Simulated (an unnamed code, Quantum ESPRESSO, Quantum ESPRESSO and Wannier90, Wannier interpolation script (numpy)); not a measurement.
# CrI2: anomalous Hall and Nernst conductivities from Wannier functions

How large a transverse current does the Berry curvature of CrI2 drive, and how does it follow the filling?

Calculated with Quantum ESPRESSO and Wannier90; PBE with U = 3.5 eV on Cr, plane waves, spinors with spin–orbit coupling; Wannier interpolation.

### Step 1. The structure

The structure is monoclinic, space group C2/m (No. 12). Conventional cell: a = 7.871 Å, b = 3.947 Å, c = 8.096 Å, α = 90.00°, β = 115.40°, γ = 90.00°. Cr has 6 I at 2.74 to 3.37 Å nearest. Nearest to I lie 3 Cr at 2.74 to 3.37 Å. Farther neighbours and most contacts between anions are not listed.

The cell is taken from the Materials Project. The cell comes from a database of computed structures and need not be a phase that has been made.

### Step 2. The state with spin–orbit coupling

Anomalous and spin Hall currents need spin–orbit coupling here, so the states are spinors from the start. The run fixes the density and the energy scale for the windows of the Wannier step. With the coupling on, the direction of the moments lowers the symmetry and decides which components may be finite.

Starting order: parallel moments, majority spin along (-0.43, 0.00, 0.90).

The input, scf.in:

```
&control
  calculation = 'scf', prefix = 'w', outdir = './tmp', pseudo_dir = './pseudo'
/
&system
  ibrav = 0, nat = 3, ntyp = 2
  ecutwfc = 71
  occupations = 'smearing', smearing = 'fd', degauss = 0.003675
  nbnd = 39
  noncolin = .true., lspinorb = .true.
  starting_magnetization(1) = 0.321, angle1(1) = 25.3976, angle2(1) = 180.0000
/
&electrons
  conv_thr = 1e-09, mixing_beta = 0.4, mixing_mode = 'plain', electron_maxstep = 100
/
CELL_PARAMETERS angstrom
 3.93545200 -1.97348300 0.00000000
 3.93545200 1.97348300 0.00000000
 -3.47249500 0.00000000 7.31389600
ATOMIC_SPECIES
 Cr 1.0 Cr.upf
 I 1.0 I.upf
ATOMIC_POSITIONS crystal
 Cr 0.00000000 0.00000000 0.00000000
 I 0.27636300 0.27636300 0.77673800
 I 0.72363700 0.72363700 0.22326200
K_POINTS automatic
 5 5 3 0 0 0
HUBBARD ortho-atomic
 U Cr-3d 3.5
```

On the command line:

```sh
OMP_NUM_THREADS=1 mpirun -n 4 pw.x -nk 4 -in scf.in > scf.out
```

The log of the run:

```text
[excerpt: banner, timings and solver notes left out]
Program PWSCF v.7.5 starts
     bravais-lattice index     =            0
     lattice parameter (alat)  =       8.3196  a.u.
     unit-cell volume          =     766.6610 (a.u.)^3
     number of atoms/cell      =            3
     number of atomic types    =            2
     number of electrons       =        28.00
     number of Kohn-Sham states=           39
     kinetic-energy cutoff     =      71.0000  Ry
     charge density cutoff     =     284.0000  Ry
     scf convergence threshold =      1.0E-09
     mixing beta               =       0.4000
     number of iterations used =            8  plain     mixing
     Exchange-correlation= PBE
                           (   1   4   3   4   0   0   0)
     Noncollinear calculation with spin-orbit
     Hubbard projectors: ortho-atomic
     Hubbard parameters of DFT+U (Dudarev formulation) in eV:
     U(Cr-3d) =  3.5000
     Internal variables: lda_plus_u =T, lda_plus_u_kind = 0
     Internal variables: orbital_resolved =F, hub_pot_fix =F, apply_U = F
     celldm(1)=   8.319608  celldm(2)=   0.000000  celldm(3)=   0.000000
     celldm(4)=   0.000000  celldm(5)=   0.000000  celldm(6)=   0.000000
     crystal axes: (cart. coord. in units of alat)
[... cut ...]
     estimated scf accuracy    <          9.0E-09 Ry
     total magnetization       =    -1.71     0.00     3.63 Bohr mag/cell
     absolute magnetization    =     4.67 Bohr mag/cell
     End of self-consistent calculation
     convergence NOT achieved after 100 iterations: stopping
     XML data file, charge density
     Called by init_run:
     Called by electrons:
     Called by c_bands:
     Called by *egterg:
     Called by h_psi:
                                        0.00s GPU  (    3158 calls)
     General routines
     Parallel routines
     Hubbard U routines
=------------------------------------------------------------------------------=
   JOB DONE.
=------------------------------------------------------------------------------=
Note: The following floating-point exceptions are signalling: IEEE_UNDERFLOW_FLAG
Note: The following floating-point exceptions are signalling: IEEE_UNDERFLOW_FLAG
Note: The following floating-point exceptions are signalling: IEEE_UNDERFLOW_FLAG
Note: The following floating-point exceptions are signalling: IEEE_UNDERFLOW_FLAG
Note: The following floating-point exceptions are signalling: IEEE_UNDERFLOW_FLAG
Note: The following floating-point exceptions are signalling: IEEE_UNDERFLOW_FLAG
Note: The following floating-point exceptions are signalling: IEEE_UNDERFLOW_FLAG
[key lines of the parts left out:]
total energy              =    -229.76433061 Ry
```

Elapsed: 14 min, on 4 MPI ranks of Arm Neoverse V2, shared host.

No converged result was reached; the numbers in the log don't describe the system.

### Step 3. Results

| Property | Result |
| --- | --- |
| Hall conductivities | none obtained |

In words: The self-consistent run didn't converge, so no Wannier model was built.

[Logs and program files are shortened in this print: banners, set-up blocks, solver, clock and traceback lines can be left out without a mark of their own.]

[Logs are printed without paths, hosts, clocks, repeated set-up lines and the standing remarks that a program may print on its own settings, such as how far it seeks lower states.]

[Hosts, paths, dates, database ids (printed as entryN), source tags and the programs' standing remarks are cut or masked in the printed files.]

[Where a cell is said to come from a database of computed structures, the database is the Materials Project.]

[Lattice constants of own cells that a recipe calls measured were typed without a cited source.]
